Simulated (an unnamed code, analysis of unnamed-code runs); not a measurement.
# monolayer MgBr2 with a Ca adatom (hollow): binding, spin and levels

What does the Ca adatom (hollow) do on monolayer MgBr2: height, moment, energy and levels? Model: a cell of 27 host atoms with 1 Ca put in.

Program: the unnamed code. Level of theory: plane-wave PAW DFT, PBE; supercells relaxed in a periodic cell with vacuum, the primitive cell and the final single points with the Coulomb interaction cut along the normal. Results are calculated unless marked as measured.

The database entry behind the starting cell has ideal inner coordinates that were not refined, so it need not match the best structure at ambient conditions.

**1. Starting point**

The cell holds 28 atoms: 9 Mg, 18 Br and 1 Ca. Its edges and angles: a = 11.641 Å, b = 11.641 Å, c = 38.000 Å, α = 90.0°, β = 90.0°, γ = 120.0°. It derives from MgBr2 (MgBr2 monolayer (from P-3m1)), repeated 3×3×1. Vacuum lies along c. Nearest the centre at fractional (0.556, 0.778, 0.582): Ca28 at 0.00 Å, Br26 at 2.76 Å, Br20 at 2.76 Å, Br17 at 2.76 Å, Mg25 at 3.85 Å, Mg16 at 3.85 Å, Mg13 at 3.85 Å, Br18 at 4.63 Å.

Structure file:

```xyz
28
Lattice="11.6413 0.0000 0.0000 -5.8206 10.0817 0.0000 0.0000 0.0000 38.0000" Properties=species:S:1:pos:R:3
Mg    0.0000    2.2404   19.0000
Br    0.0000    0.0000   20.5081
Br    1.9402    1.1202   17.4919
Mg   -1.9402    5.6009   19.0000
Br   -1.9402    3.3606   20.5081
Br    0.0000    4.4807   17.4919
Mg   -3.8804    8.9615   19.0000
Br   -3.8804    6.7211   20.5081
Br   -1.9402    7.8413   17.4919
Mg    3.8804    2.2404   19.0000
Br    3.8804    0.0000   20.5081
Br    5.8206    1.1202   17.4919
Mg    1.9402    5.6009   19.0000
Br    1.9402    3.3606   20.5081
Br    3.8804    4.4807   17.4919
Mg    0.0000    8.9615   19.0000
Br    0.0000    6.7211   20.5081
Br    1.9402    7.8413   17.4919
Mg    7.7609    2.2404   19.0000
Br    7.7609    0.0000   20.5081
Br    9.7011    1.1202   17.4919
Mg    5.8206    5.6009   19.0000
Br    5.8206    3.3606   20.5081
Br    7.7609    4.4807   17.4919
Mg    3.8804    8.9615   19.0000
Br    3.8804    6.7211   20.5081
Br    5.8206    7.8413   17.4919
Ca    1.9402    7.8413   22.1250
```

The cell's shortest repeat is 11.6 Å.

**2. The perfect sheet**

One layer is cut from the bulk crystal and relaxed, atoms and in-plane cell, with the Coulomb interaction cut along the normal so that the layer doesn't feel its images.

Contents of cell/input.yaml:

```yaml
crystal:
  lattice:
    - [3.81, 0.0, 0.0]
    - [-1.905, 3.299557, 0.0]
    - [0.0, 0.0, 27.13]
  atoms:
    - { symbol: Mg, position: [0.3333333, 0.6666667, 0.5] }
    - { symbol: Br, position: [0.0, 0.0, 0.5576852] }
    - { symbol: Br, position: [0.6666667, 0.3333333, 0.4423148] }
  periodic: [true, true, false]
basis:
  ecutwfc: 420
  xc_grid: 2
hamiltonian:
  xc: pbe
kpoints:
  mp_grid: { grid: [10, 10, 1] }
scf:
  occupations: { method: fermi_dirac, width: 0.02 }
  max_iter: 100
relax:
  f_tol: 0.005
  max_steps: 60
  cell: {}
output:
  forces: true
checkpoint:
  write: "../cell.run"
  compress: false
  write_wavefunctions: false
  write_every: 100000
```

The run is started by

```
dft run input.yaml --threads 4 --pin off --max-ram 10362MiB --backend cpu --events-out ev --progress --plain --runs-dir out
```

Numbers of over 12 decimals in the logs are rounded to 6 here.

The log of the run:

```text
[... repeated set-up lines and file paths are left out, and long positions are rounded to six places ...]
Warning: crystal.periodic: the lattice vector that does not repeat stood 0.000° off the slab's normal, 27.130 Å along it as the deck builds it. [...]
crystal.periodic: the lattice vector that does not repeat stood 0.000° off the slab's normal, 27.130 Å along it as the deck builds it. [...]
Engine: dft, x86_64-unknown-linux-gnu
Pseudopotentials: kind: paw
Pseudopotential: Mg, paw, valence charge 10, recommended cutoff 420 eV (normal), Mg.paw
Pseudopotential: Br, paw, valence charge 7, recommended cutoff 420 eV (normal), Br.paw
Functional definition: PBE
  parameter kappa = 0.804
  parameter beta = 0.066725
  exchange = pbe_x(kappa = kappa, mu = beta*pi^2/3)
  correlation = pbe_c(beta = beta)
Crystal: 3 atoms, lattice volume = 377.894 Å³
Basis set: ecut = 420 eV, 7409 PW (Γ), exchange–correlation on 54×54×432 points (8 copies of the dense FFT grid, shifted against one another)
Bands: 16, of which v1, the nominal top of the filled ones, is band 12 counted from 1 (11 counted from 0)
Symmetry: 12 space group operations
Space group: P-3m1 (ITA 164), of the structure as read, at distance tolerance 7.2e-5 Å
k-points: 14 of 100
Non-local potential: Mg, projectors of the file, l = 0: 3, l = 1: 2, l = 2: 1
Non-local potential: Br, projectors of the file, l = 0: 2, l = 1: 2, l = 2: 2
PAW form: soft (Blöchl's): semilocal exchange-correlation on the pseudo side does not see the compensation charge
PAW one-centre angular grid: Mg, 110 points (default); XC on 64 Gauss nodes
PAW one-centre angular grid: Br, 110 points (default); XC on 64 Gauss nodes
Initial density: superposition of atomic densities (neutral atoms: chi_scale 0, normalization atom), corrected by the library's trained network
Initial wavefunctions: pseudopotential atomic-orbital guess
Functional: x = pbe(κ = 0.804, μ = 0.219515), c = pbe(β = 0.066725)
SCF iter   1: F=—  HF=-7494.665968 eV  |F-HF|=—  |Δ(HF+E_count)|=         —  Δρ=3.38e-4  dr2=1.14e-3  ethr=1.77e-3  ⟨swp⟩=16.9  Hψ=2343  notcnv=0
preconditioner: auto → none  [insulator: Δε(μ)=4.709 eV  Ē_g=11.515 eV  σ=0.020 eV  W_gap=1.00  n_scr=16 (ndim 8)  ℏωp=7.6 eV  f_vac=0.764  D(μ)=0.00/eV (n_scr^D=0)  ε∞_Penn≈1.4]
SCF iter   2: F=—  HF=-7494.668143 eV  |F-HF|=—  |Δ(HF+E_count)|=   2.17e-3  Δρ=3.19e-4  dr2=1.57e-3  ethr=4.74e-6  ⟨swp⟩=3.9  Hψ=757  notcnv=0
SCF iter   3: F=—  HF=-7494.667817 eV  |F-HF|=—  |Δ(HF+E_count)|=   3.26e-4  Δρ=1.25e-4  dr2=8.13e-5  ethr=4.74e-6  ⟨swp⟩=2.0  Hψ=352  notcnv=0
SCF iter   4: F=—  HF=-7494.668004 eV  |F-HF|=—  |Δ(HF+E_count)|=   1.87e-4  Δρ=3.51e-5  dr2=1.01e-5  ethr=3.39e-7  ⟨swp⟩=3.4  Hψ=498  notcnv=0
[...]
relax step   2: F+E_penalty+E_count = -7494.67514759 eV  Δ(F+E_penalty+E_count) = -7.138e-3 eV  max|allowed force component| = 2.498e-1 eV/Å  Δτ_max = 0.0929 Å  P = +0.660 N/m  Ω = 388.485 Å³  energy of the carried Pulay correction = -1.354e-4 eV  fix = [c, alpha, beta]  reactions: c +0.000 N/m  (6 SCF iters, dr2 threshold 3.00e-7 eV, accepted)
[...]
relax step   5: F+E_penalty+E_count = -7494.68636240 eV  Δ(F+E_penalty+E_count) = -4.874e-4 eV  max|allowed force component| = 1.056e-3 eV/Å  Δτ_max = 0.0030 Å  P = +0.018 N/m  Ω = 391.994 Å³  energy of the carried Pulay correction = -1.794e-4 eV  fix = [c, alpha, beta]  reactions: c +0.000 N/m  (5 SCF iters, dr2 threshold 4.73e-8 eV, accepted)
[...]
relax step   6: F+E_penalty+E_count = -7494.68652182 eV  Δ(F+E_penalty+E_count) = -1.594e-4 eV  max|allowed force component| = 1.111e-3 eV/Å  Δτ_max = 0.0000 Å  P = +0.016 N/m  Ω = 391.994 Å³  fix = [c, alpha, beta]  reactions: c +0.000 N/m  stress off target by 1.64e-2 N/m on what of the cell is left free  SCF on the basis re-selected at this cell (its energy is not comparable with the rows above)  (6 SCF iters)
basis re-selected at this cell: Δ(F+E_penalty+E_count) = -1.594e-4 eV, ΔP = -0.002 N/m vs the last step (what re-selecting the basis moved, of the pressure what is left beyond the Pulay correction that the steps carried, after the strain that the cell walked [...]
SCF converged after 6 iterations
Free energy (F): -7494.686522 eV
Harris-Foulkes:  -7494.686522 eV  (|F-HF|=4.19e-9)
Internal energy: -7494.686522 eV  (E = F + TS)
E sigma→0 (E₀):  -7494.686522 eV
Fermi energy:    -5.018149 eV
--- Per-component energies (eV) ---
  E_band       = -639.875198
  E_kinetic    = 343.265792
  E_local      = -26324.082090  (includes V_loc(G=0)·N_el)
  E_nonlocal   = 235.972133
  E_hartree    = 12701.255327
  E_xc         = -558.434280
  E_vxc        = -245.096966  (∫ρ·V_xc dr)
  E_paw        = -4786.289822  (= ΣΔE_a)
  E_vpaw       = -52.444715  (= ΣTr[D̂ρ^β])
  E_aug_tail   = -0.000007  (compensation charges beyond the density's cutoff)
  E_ewald      = 10893.626425
  E_smearing   = -0.000000  (= −TS)
  E_closure    = -0.000000  (closes the sum)
  Σ components = -7494.686522   (vs F -7494.686522, Δ=0.00e0)
--- Forces (eV/Å), atoms counted from 1 ---
  atom   1  Mg     0.00000000     0.00000000     0.00000000
  atom   2  Br    -0.00000000    -0.00000000    -0.00111114
  atom   3  Br     0.00000000     0.00000000     0.00111114
  max |Σ_I F_I| component: 2.17e-19 eV/Å
--- 2D stress c σ (N/m, compression-positive) ---
        0.016416       0.000000      -0.000000
       -0.000000       0.016416      -0.000000
       -0.000000      -0.000000       0.000000
  P = ½ c Tr σ = 0.0164 N/m
--- Relaxed structure (5 steps of the walk, 5 accepted, 1 SCFs on fresh bases) ---
  F+E_penalty+E_count = -7494.68652182 eV   max|allowed force component| = 1.111e-3 eV/Å   (the final SCF, on the basis selected at the relaxed cell)
  cell:  # Å, volume = 391.9941 Å³
    - [3.880431, 0.0, 0]
    - [-1.940216, 3.360552, 0]
    - [0, 0, 30.059997904]
  atoms:
    - { symbol: Mg, position: [0.333333, 0.666667, 0.451264] }
    - { symbol: Br, position: [-1.1046903025496284e-18, 0, 0.501435] }
    - { symbol: Br, position: [0.666667, 0.333333, 0.401093] }
```

It took 6 s on 4 threads of Intel Xeon Platinum 8488C (Sapphire Rapids), shared host; peak memory 0.68 GiB; 21 s of CPU time.

The in-plane vectors went from 3.810 and 3.810 Å, as in the bulk, to 3.880 and 3.880 Å; the layer is 3.02 Å thick between its outer atoms.

**3. Does the sheet stay flat and symmetric?**

The defect-free supercell is relaxed from atoms displaced by 0.08 Å at random. A buckling or a charge-density wave of the sheet itself would otherwise be counted to the defect.

Contents of pristine.relax/input.yaml:

```yaml
crystal:
  lattice:
    - [11.6412932921, 0.0, 0.0]
    - [-5.820646646, 10.0816557238, 0.0]
    - [0.0, 0.0, 15.0]
  atoms:
    - { symbol: Mg, position: [0.1111111111, 0.2222222222, 0.5] }
    - { symbol: Br, position: [0.0, 0.0, 0.6005422852] }
    - { symbol: Br, position: [0.2222222222, 0.1111111111, 0.3994577148] }
    - { symbol: Mg, position: [0.1111111111, 0.5555555556, 0.5] }
[... 17 atom lines left out ...]
    - { symbol: Mg, position: [0.7777777778, 0.5555555556, 0.5] }
    - { symbol: Br, position: [0.6666666667, 0.3333333333, 0.6005422852] }
    - { symbol: Br, position: [0.8888888889, 0.4444444444, 0.3994577148] }
    - { symbol: Mg, position: [0.7777777778, 0.8888888889, 0.5] }
    - { symbol: Br, position: [0.6666666667, 0.6666666667, 0.6005422852] }
    - { symbol: Br, position: [0.8888888889, 0.7777777778, 0.3994577148] }
basis:
  ecutwfc: 420
  xc_grid: 2
hamiltonian:
  xc: pbe
kpoints:
  mp_grid: { grid: [2, 2, 1] }
scf:
  occupations: { method: fermi_dirac, width: 0.01 }
  max_iter: 100
output:
  forces: true
relax:
  f_tol: 0.015
  max_steps: 100
  random_displacement: { amplitude: 0.08, seed: 5819 }
```

The log of the run:

```text
[...]
Crystal: 27 atoms, lattice volume = 1760.453 Å³
Basis set: ecut = 420 eV, 34449 PW (Γ), exchange–correlation on 160×160×216 points (8 copies of the dense FFT grid, shifted against one another)
Bands: 135, of which v1, the nominal top of the filled ones, is band 108 counted from 1 (107 counted from 0)
Symmetry: 1 space group operations
k-points: 4
[...]
SCF iter   1: F=—  HF=-67451.846074 eV  |F-HF|=—  |Δ(HF+E_count)|=         —  Δρ=5.16e-4  dr2=6.60e-3  ethr=1.77e-3  ⟨swp⟩=10.2  Hψ=2890  notcnv=0  defer=35
[...]
SCF iter   6: F=-67451.847359 eV  HF=-67451.847359 eV  |F-HF|=1.49e-8  |Δ(HF+E_count)|=   3.43e-7  Δρ=7.59e-7  dr2=1.61e-8  ethr=5.45e-11  ⟨swp⟩=1.0  Hψ=1311  notcnv=0
SCF 1 converged in 6 iterations: F = -67451.847359 eV  dr2 = 1.61e-8
[...]
- { symbol: Br, position: [0.000733, 0.333104, 0.600450] }
    - { symbol: Br, position: [0.222965, 0.443985, 0.399680] }
    - { symbol: Mg, position: [0.111821, 0.888547, 0.499432] }
    - { symbol: Br, position: [0.000842, 0.666528, 0.600216] }
    - { symbol: Br, position: [0.223584, 0.777675, 0.399373] }
    - { symbol: Mg, position: [0.445072, 0.222308, 0.499430] }
    - { symbol: Br, position: [0.333912, 2.0637565076523086e-5, 0.600131] }
    - { symbol: Br, position: [0.556361, 0.110857, 0.399675] }
    - { symbol: Mg, position: [0.444819, 0.555041, 0.500546] }
[...]
- { symbol: Mg, position: [0.445434, 0.888813, 0.500597] }
[...]
- { symbol: Mg, position: [0.778449, 0.221817, 0.500365] }
[...]
- { symbol: Mg, position: [0.778188, 0.555080, 0.500268] }
    - { symbol: Br, position: [0.666985, 0.332865, 0.600542] }
    - { symbol: Br, position: [0.889209, 0.444030, 0.399613] }
    - { symbol: Mg, position: [0.778111, 0.888214, 0.499958] }
    - { symbol: Br, position: [0.667367, 0.666308, 0.600848] }
    - { symbol: Br, position: [0.889279, 0.777296, 0.399421] }
[key lines of the parts left out:]
SCF converged after 4 iterations
Free energy (F): -67452.174987 eV
Fermi energy:    -0.977823 eV
```

The job ended after 31 s (4 threads; peak memory 4.1 GiB; 1.9 min of CPU time).

A first try of the k-points missed the dense mesh's energy by 27 meV an atom, so the mesh was refined. At a 2×2×1 Γ-centred mesh the symmetric supercell lies within 1 meV an atom of the primitive cell's dense mesh.

It returns to the energy of the symmetric cell, so the symmetric sheet is kept as the host.

**4. Band edges against the vacuum level**

With the interaction cut along the normal, the potential far from the sheet is the zero of energy, so band edges and defect states of different cells share one scale, as long as a cell has no dipole along the normal.

Contents of host/input.yaml:

```yaml
crystal:
  lattice:
    - [3.8804310974, 0.0, 0.0]
    - [-1.9402155487, 3.3605519079, 0.0]
    - [0.0, 0.0, 38.0]
  atoms:
    - { symbol: Mg, position: [0.3333333333, 0.6666666667, 0.5] }
    - { symbol: Br, position: [0.0, 0.0, 0.5396877441] }
    - { symbol: Br, position: [0.6666666667, 0.3333333333, 0.4603122559] }
  periodic: [true, true, false]
basis:
  ecutwfc: 420
  xc_grid: 2
hamiltonian:
  xc: pbe
kpoints:
  mp_grid: { grid: [6, 6, 1] }
  band_path: { path: [VBM, CBM], npoints: 1 }
scf:
  occupations: { method: fixed }
  max_iter: 100
output:
  forces: true
  eigenvalues: true
  write_potential: true
  volumetric_format: npy
```

The log of the run:

```text
[...]
Crystal: 3 atoms, lattice volume = 495.535 Å³
Basis set: ecut = 420 eV, 9811 PW (Γ), exchange–correlation on 54×54×512 points (8 copies of the dense FFT grid, shifted against one another)
Bands: 16, of which v1, the nominal top of the filled ones, is band 12 counted from 1 (11 counted from 0)
Symmetry: 12 space group operations
[...]
k-points: 7 of 36
[...]
SCF iter   1: F=—  HF=-7494.684788 eV  |F-HF|=—  |Δ(HF+E_count)|=         —  Δρ=2.71e-4  dr2=4.06e-4  ethr=1.77e-3  ⟨swp⟩=9.1  Hψ=804  notcnv=0  defer=13
[...]
SCF iter   6: F=-7494.686160 eV  HF=-7494.686160 eV  |F-HF|=3.69e-8  |Δ(HF+E_count)|=   5.22e-7  Δρ=2.64e-6  dr2=5.56e-8  ethr=4.17e-10  ⟨swp⟩=31.1  Hψ=1609  notcnv=0
SCF 1 converged in 6 iterations: F = -7494.686160 eV  dr2 = 5.56e-8
[...]
NSCF: frozen V_eff on 7 k-points
[...]
SCF converged after 6 iterations
Free energy (F): -7494.686160 eV
[...]
Internal energy: -7494.686160 eV  (E = F + TS)
E sigma→0 (E₀):  -7494.686160 eV
Fermi energy:    -7.414986 eV
[...]
--- Forces (eV/Å), atoms counted from 1 ---
  atom   1  Mg     0.00000000     0.00000000     0.00000000
  atom   2  Br     0.00000000    -0.00000000    -0.00129288
  atom   3  Br    -0.00000000     0.00000000     0.00129288
  max |Σ_I F_I| component: 0.00e0 eV/Å
--- Band table (eV; the first three rows and the last of 7) ---
[...]
[... further k-points left out ...]
  ° read free of the cell's end (the report's vacuum.weakly_bound_levels)
```

Run time: 2.2 s. Hardware: 4 threads; peak memory 0.69 GiB; 7.3 s of CPU time.

The band edges were searched for over the zone, on the density of this mesh. The valence top lies 7.41 eV and the conduction bottom 2.65 eV below the vacuum level: a gap of 4.77 eV.

[end of part 1 of 2]

[Logs are printed without paths, hosts, clocks, repeated set-up lines and the standing remarks that a program may print on its own settings, such as how far it seeks lower states.]

[Hosts, paths, dates, database ids (printed as entryN), source tags and the programs' standing remarks are cut or masked in the printed files.]

[Maps of the electrostatic potential energy from the unnamed code leave out the sawtooth potential of an applied field or a dipole correction, so their vacuum need not be flat.]
